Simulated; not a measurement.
**ZnO (P6_3mc):P_Zn, thermodynamic levels from a 72-atom cell**

Wanted: the transition levels of a substitutional impurity in ZnO (P6_3mc), from a cell of 72 host atoms with 1 Zn taken out and 1 P put in.

Method: place-levels on r2SCAN runs: charge-transition levels and formation energies with image-charge correction and potential alignment at the atomic sites; PAW set soft_1.

**What experiment says.**

For ZnO, wurtzite (bulk crystal), “Band structure of ZnO from resonant x-ray emission spectroscopy” (2008, arxiv:0805.4641) quotes earlier work: band gap (fundamental direct gap at Gamma, experimental literature value) 3.4 eV [Rounded literature value quoted in passing for comparison with theory; sample, method and …].

### 1. Starting point

The cell holds 72 atoms: 35 Zn, 36 O and 1 P. Its edges and angles: a = 9.705 Å, b = 9.705 Å, c = 10.424 Å, α = 90.0°, β = 90.0°, γ = 120.0°. It derives from ZnO (space group P6_3mc). Nearest the centre at fractional (0.444, 0.556, 0.500): P38 at 0.00 Å, O11 at 1.97 Å, O43 at 1.97 Å, O35 at 1.97 Å, O40 at 1.98 Å, Zn9 at 3.21 Å, Zn41 at 3.21 Å, Zn13 at 3.21 Å.

The host's dielectric constants go in as inputs: (5.30, 5.30, 5.34) for the electrons alone, (10.07, 10.07, 10.93) with the ions, from a response run on this crystal (DFPT, PBEsol) at that run's own cell.

The cell's shortest repeat is 9.7 Å.

### 2. Charge states

Levels follow from differences of total energies between charge states, each relaxed by itself.

Random displacements of about 0.05 Å break the site symmetry at the start, so that the relaxation can reach a distorted minimum if there is one. Forces are taken at one point at (¼, ¼, ¼). The cell holds 1 electron more than the neutral one, with a uniform background that keeps it neutral on the whole.

The sampling was tested on the host first: at the k-points planned (1x1x1 shifted 0.25 0.25 0.25) its energy lies -0.008 eV an atom from the dense-mesh value, under the bound of 0.02 eV set for this test; that bounds the host's error, not the defect's.

One of the inputs; charge, spin and start change from state to state.

Contents of qm1.relax/input.yaml:

```yaml
crystal:
  lattice:
    - [9.70468648, 0.0, 0.0]
    - [-4.85234324, 8.40450503, 0.0]
    - [0.0, 0.0, 10.424417]
  atoms:
    - { symbol: Zn, position: [0.22222222, 0.11111111, 0.25020876] }
    - { symbol: Zn, position: [0.11111111, 0.22222222, 0.00020876] }
[... 3 atom lines left out ...]
    - { symbol: Zn, position: [0.11111111, 0.22222222, 0.50020876] }
[... 2 atom lines left out ...]
    - { symbol: Zn, position: [0.22222222, 0.44444444, 0.25020876] }
[... 1 atom line left out ...]
    - { symbol: O, position: [0.22222222, 0.44444444, 0.43994624] }
[... 1 atom line left out ...]
    - { symbol: Zn, position: [0.22222222, 0.44444444, 0.75020876] }
    - { symbol: Zn, position: [0.11111111, 0.55555556, 0.50020876] }
[... 4 atom lines left out ...]
    - { symbol: O, position: [0.22222222, 0.77777778, 0.43994624] }
[... 10 atom lines left out ...]
    - { symbol: Zn, position: [0.44444444, 0.22222222, 0.50020876] }
[... 2 atom lines left out ...]
    - { symbol: Zn, position: [0.55555556, 0.44444444, 0.25020876] }
[... 1 atom line left out ...]
    - { symbol: O, position: [0.55555556, 0.44444444, 0.43994624] }
    - { symbol: O, position: [0.44444444, 0.55555556, 0.18994624] }
    - { symbol: Zn, position: [0.55555556, 0.44444444, 0.75020876] }
    - { symbol: P, position: [0.44444444, 0.55555556, 0.50020876] }
[... 1 atom line left out ...]
    - { symbol: O, position: [0.44444444, 0.55555556, 0.68994624] }
    - { symbol: Zn, position: [0.55555556, 0.77777778, 0.25020876] }
[... 1 atom line left out ...]
    - { symbol: O, position: [0.55555556, 0.77777778, 0.43994624] }
[... 1 atom line left out ...]
    - { symbol: Zn, position: [0.55555556, 0.77777778, 0.75020876] }
    - { symbol: Zn, position: [0.44444444, 0.88888889, 0.50020876] }
[... 15 atom lines left out ...]
    - { symbol: Zn, position: [0.77777778, 0.55555556, 0.50020876] }
[... 4 atom lines left out ...]
    - { symbol: O, position: [0.88888889, 0.77777778, 0.43994624] }
[... 2 atom lines left out ...]
    - { symbol: Zn, position: [0.77777778, 0.88888889, 0.50020876] }
[... 1 atom line left out ...]
    - { symbol: O, position: [0.77777778, 0.88888889, 0.68994624] }
  host:
    repeats: [3, 3, 2]
    atoms:
      - { symbol: Zn, position: [0.66666667, 0.33333333, 0.50041752] }
      - { symbol: Zn, position: [0.33333333, 0.66666667, 0.00041752] }
      - { symbol: O, position: [0.66666667, 0.33333333, 0.87989248] }
      - { symbol: O, position: [0.33333333, 0.66666667, 0.37989248] }
total_charge: -1
basis:
  ecutwfc: 500
  xc_grid: 2
hamiltonian:
  xc: r2scan
  pseudopotentials: { kind: paw, paw: { folder: soft_1 } }
kpoints:
  mp_grid: { grid: [1, 1, 1], shift: [0.25, 0.25, 0.25] }
scf:
  occupations: { method: fixed }
  max_iter: 60
output:
  forces: true
  charged_corrections:
    epsilon: [5.3, 5.3, 5.34]
    static_epsilon: [10.07, 10.07, 10.93]
    defect_position: [0.444444, 0.555556, 0.500209]
relax:
  f_tol: 0.02
  max_steps: 80
  random_displacement: { amplitude: 0.05, seed: 4727 }
checkpoint:
  write: "../qm1.relax.run"
  compress: false
  write_wavefunctions: true
  write_every: 100000
```

Run with:

```bash
dft run input.yaml --threads 4 --pin off --max-ram 15073MiB --backend cpu --events-out ev --progress --plain --runs-dir out
```

The relaxed structure is kept and the sampling changed to a 2×2×2 shifted mesh.

The run of this state that the levels use, under r2SCAN:

Contents of qm1.point/input.yaml:

```yaml
crystal:
  checkpoint: "../qm1.relax.run"
  host: checkpoint
total_charge: -1
basis:
  ecutwfc: 500
  xc_grid: 2
hamiltonian:
  xc: r2scan
  pseudopotentials: { kind: paw, paw: { folder: soft_1 } }
kpoints:
  mp_grid: { grid: [2, 2, 2], shift: [0.5, 0.5, 0.5] }
scf:
  occupations: { method: fermi_dirac, width: 0.01 }
  max_iter: 60
output:
  forces: true
  eigenvalues: true
  charged_corrections:
    epsilon: [5.3, 5.3, 5.34]
    static_epsilon: [10.07, 10.07, 10.93]
    defect_position: [0.444444, 0.555556, 0.500209]
  eigenstates: { localisation: true }
  populations: true
  band_densities: [{ bands: [v1, v1] }, { bands: [c1, c1] }]
  write_density: true
  write_potential: true
  volumetric_format: npy
checkpoint:
  read: "../qm1.relax.run"
  write: "../qm1.point.run"
  compress: false
  write_wavefunctions: false
  write_every: 100000
```

Relaxations under r2SCAN at one point at (¼, ¼, ¼); times on 4 threads of Arm Neoverse V1, shared host:

```csv
charge,moment (μB),occupations,outcome,steps,largest displacement against the far atoms (Å),time
−1,0,fixed,converged,15,0.88,8.9 min
0,1,fixed,converged,12,1.03,15 min
+1,0,fixed,converged,11,1.03,6.7 min
+2,1,fixed,converged,9,0.41,12 min
−1,2,fixed,converged,15,0.89,20 min
```

Single points under r2SCAN at a 2×2×2 shifted mesh; times on 4 threads of Arm Neoverse V1, shared host:

```csv
charge,moment (μB),occupations,outcome,time
−1,0,fermi-dirac,converged,4.1 min
0,1,fermi-dirac,converged,11 min
+1,0,fermi-dirac,converged,3.9 min
+2,1,fermi-dirac,converged,8.4 min
−1,2,fermi-dirac,converged,8.9 min
```

Distances (Å) from P38 to the nearest atoms after relaxation with r2SCAN:

```csv
charge,moment (μB),1.,2.,3.,4.,5.,6.
−1,0,O 1.65,O 1.65,O 1.66,O 2.92,Zn 3.21,Zn 3.22
−1,2,O 1.67,O 1.68,O 2.61,O 2.73,Zn 2.77,Zn 2.88
0,1,O 1.65,O 1.65,O 1.66,O 2.98,Zn 3.06,Zn 3.25
+1,0,O 1.65,O 1.65,O 1.66,O 2.97,Zn 3.06,Zn 3.25
+2,1,O 1.57,O 1.57,O 1.57,O 1.57,O 3.28,Zn 3.28
```

### 3. Levels against the band edges, r2SCAN

A charged cell interacts with its images and the background, and its potential has another zero than the host's. place-levels removes the first by a point-charge model, screened by the static dielectric constant since the ions have relaxed around the charge, and the second by comparing potentials at atoms far from the defect.

The host is a run of the defect-free crystal in the same cutoffs, grids and k-points, so that basis and sampling errors cancel in part in the differences. The host is run in a cell of 4 atoms on a matching mesh. Its band edges are searched through the zone by a band path, so the gap is smaller than, or equal to, that on the mesh. Chemical potentials are energies per atom of Zn (hcp) and P (black phosphorus), run with the same functional and cutoff.

Contents of levels.point.yaml:

```yaml
host:
  run: host.point.run
states: [qm1.point.run, q0_M1.point.run, qp1.point.run, qp2_M1.point.run, qm1_M2.point.run]
geometry_from:
  qm1.point.run: qm1.relax.run
  q0_M1.point.run: q0_M1.relax.run
  qp1.point.run: qp1.relax.run
  qp2_M1.point.run: qp2_M1.relax.run
  qm1_M2.point.run: qm1_M2.relax.run
  host.point.run: host.relax.run
chemical_potentials:
  Zn:
    energy: -3325.676395
    dataset: "<sha256 of the dataset>"
  P:
    energy: -759.166194
    dataset: "<sha256 of the dataset>"
epsilon: [5.3, 5.3, 5.34]
static_epsilon: [10.07, 10.07, 10.93]
vertical:
  - { from: qm1.point.run, to: qm1.point_neutral.run }
  - { from: qp1.point.run, to: qp1.point_neutral.run }
  - { from: qp2_M1.point.run, to: qp2_M1.point_neutral.run }
  - { from: qm1_M2.point.run, to: qm1_M2.point_neutral.run }
```

Run with:

```bash
dft place-levels levels.point.yaml -- --threads 4 --pin off --max-ram 15073MiB
```

Numbers of over 12 decimals in the logs are rounded to 6 here.

The program printed:

```text
[... repeated set-up lines and file paths are left out, and long positions are rounded to six places ...]
(+2/+1) 2.517 eV above the valence edge, in the conduction band; not on the lower envelope
(+1/0) 1.258 eV above the valence edge (+2.135 eV without the band-filling correction), in the conduction band; not on the lower envelope
(0/-1) 1.262 eV above the valence edge (+2.365 eV without the band-filling correction), in the conduction band; not on the lower envelope
(+2/-1) 1.679 eV above the valence edge (+2.339 eV without the band-filling correction), in the conduction band: charges between them are lowest nowhere
formation energy of charge +2: -1.905 eV with the Fermi level at the valence edge
formation energy of charge +1: +0.612 eV with the Fermi level at the valence edge
formation energy of charge 0: +1.870 eV with the Fermi level at the valence edge
formation energy of charge -1: +3.132 eV with the Fermi level at the valence edge
vertical -1 to 0: no energy, since no alignment is typed
  the change from vertical[0].from (qm1.point.run) to vertical[0].to (qm1.point_neutral.run): by its potential at epsilon [5.3, 5.3, 5.34] it stands at 0.893 0.114 0.484, with an rms radius of about 5.1 Å (2.9 2.9 2.9 Å across the planes of the cell's [...]
vertical +1 to 0: no energy, since no alignment is typed
  the change from vertical[1].from (qp1.point.run) to vertical[1].to (qp1.point_neutral.run): by its potential at epsilon [5.3, 5.3, 5.34] it stands at 0.984 0.016 0.990, with an rms radius of about 6.4 Å (3.5 3.5 4.1 Å across the planes of the cell's [...]
vertical +2 to 0: no energy, since no alignment is typed
  the change from vertical[2].from (qp2_M1.point.run) to vertical[2].to (qp2_M1.point_neutral.run): by its potential at epsilon [5.3, 5.3, 5.34] it stands at 0.550 0.450 0.473, with an rms radius of about 6.0 Å (3.4 3.4 3.6 Å across the planes of the cell's [...]
vertical -1 to 0: no energy, since no alignment is typed
  the change from vertical[3].from (qm1_M2.point.run) to vertical[3].to (qm1_M2.point_neutral.run): by its potential at epsilon [5.3, 5.3, 5.34] it stands at 0.108 0.557 0.915, with an rms radius of about 6.2 Å (4.0 3.2 3.5 Å across the planes of the cell's [...]
  edges by r2scan, gap 1.235 eV; the host is sampled to repeats of 19.41 Å
  the defect's cells are sampled to repeats of 19.41 Å, like sampling
  charge +2: -137666.8074 eV with its correction of +0.857 eV, at epsilon [10.07, 10.07, 10.93], aligned at sites: +0.0098 eV, mean over 33 atomic sites at or beyond 4.85 Å from the defect at [0.4444, 0.5556, 0.5002], with +0.000000 for the charge's moments [...]
  charge +1: -137657.3726 eV with its correction of +0.244 eV, at epsilon [10.07, 10.07, 10.93], aligned at sites: +0.0343 eV, mean over 33 atomic sites at or beyond 4.85 Å from the defect at [0.4444, 0.5556, 0.5002], with +0.025512 for the charge's moments [...]
  charge 0: +0.000 eV for its dipole among its images, +0.115 omitted
  charge -1: -137639.0371 eV with its correction of +0.060 eV, at epsilon [10.07, 10.07, 10.93], aligned at sites: +0.1497 eV, mean over 33 atomic sites at or beyond 4.85 Å from the defect at [0.4444, 0.5556, 0.5002], with -0.064331 for the charge's moments [...]
  charge -1: states[4] (qm1_M2.point.run) stands 1.300 eV higher, with a moment of 2.00 μB against 0.00
  of states[3] (qp2_M1.point.run): how wide its charge is, is not read beside other atoms or cores, and a band state would take no correction. [...]
  of states[2] (qp1.point.run): it parts from the run at its places by a charge that spreads by about 3.5 Å along one vector (1.5 Å or more is wide), by its potential at epsilon [5.3, 5.3, 5.34], taken for that of held ions (one typed too small widens it), [...]
  of states[1] (q0_M1.point.run): a band-filling correction moves a carrier to the host's band edge, which changes its energy by -0.877 eV; [...]
  of states[0] (qm1.point.run): how wide its charge is, is not read beside other atoms or cores, and a band state would take no correction. [...]
  of states[4] (qm1_M2.point.run): it parts from the run at its places by a charge that spreads by about 4 Å along one vector (1.5 Å or more is wide), by its potential at epsilon [5.3, 5.3, 5.34], taken for that of held ions (one typed too small widens it), [...]
  of vertical[0].from (qm1.point.run): its displacements don't fall off away from the defect: farther atoms stand 0.049 Å off the host's places. [...]
  of vertical[0].to (qm1.point_neutral.run): its displacements don't fall off away from the defect: farther atoms stand 0.049 Å off the host's places. [...]
  of vertical[1].from (qp1.point.run): its displacements don't fall off away from the defect: farther atoms stand 0.048 Å off the host's places. [...]
  of vertical[1].to (qp1.point_neutral.run): its displacements don't fall off away from the defect: farther atoms stand 0.048 Å off the host's places. [...]
  of vertical[2].from (qp2_M1.point.run): its displacements don't fall off away from the defect: farther atoms stand 0.012 Å off the host's places. [...]
  vertical[2].to (qp2_M1.point_neutral.run): levels filled in part (TS 0.002 eV): its energy is of no whole electron's
  of vertical[2].to (qp2_M1.point_neutral.run): its displacements don't fall off away from the defect: farther atoms stand 0.012 Å off the host's places. [...]
  of vertical[3].from (qm1_M2.point.run): its displacements don't fall off away from the defect: farther atoms stand 0.043 Å off the host's places. [...]
  of vertical[3].to (qm1_M2.point_neutral.run): its displacements don't fall off away from the defect: farther atoms stand 0.043 Å off the host's places. [...]
```

Elapsed: 0.74 s, on 4 threads of Arm Neoverse V1, shared host.

(Continued in part 2 of 2.)

[Logs are printed without paths, hosts, clocks, repeated set-up lines and the standing remarks that a program may print on its own settings, such as how far it seeks lower states.]

[Hosts, paths, dates, database ids (printed as entryN), source tags and the programs' standing remarks are cut or masked in the printed files.]

[Where a table of states has a column of steps, it counts the stored structures, which are thinned; the runs took as many ionic steps or more.]

[A defect's name tells the site on which it was built; relaxed atoms can leave that site.]

[For some hosts the program warned that the k-mesh of the response run may be too coarse for force constants and the static dielectric constant; such warnings are not shown here.]
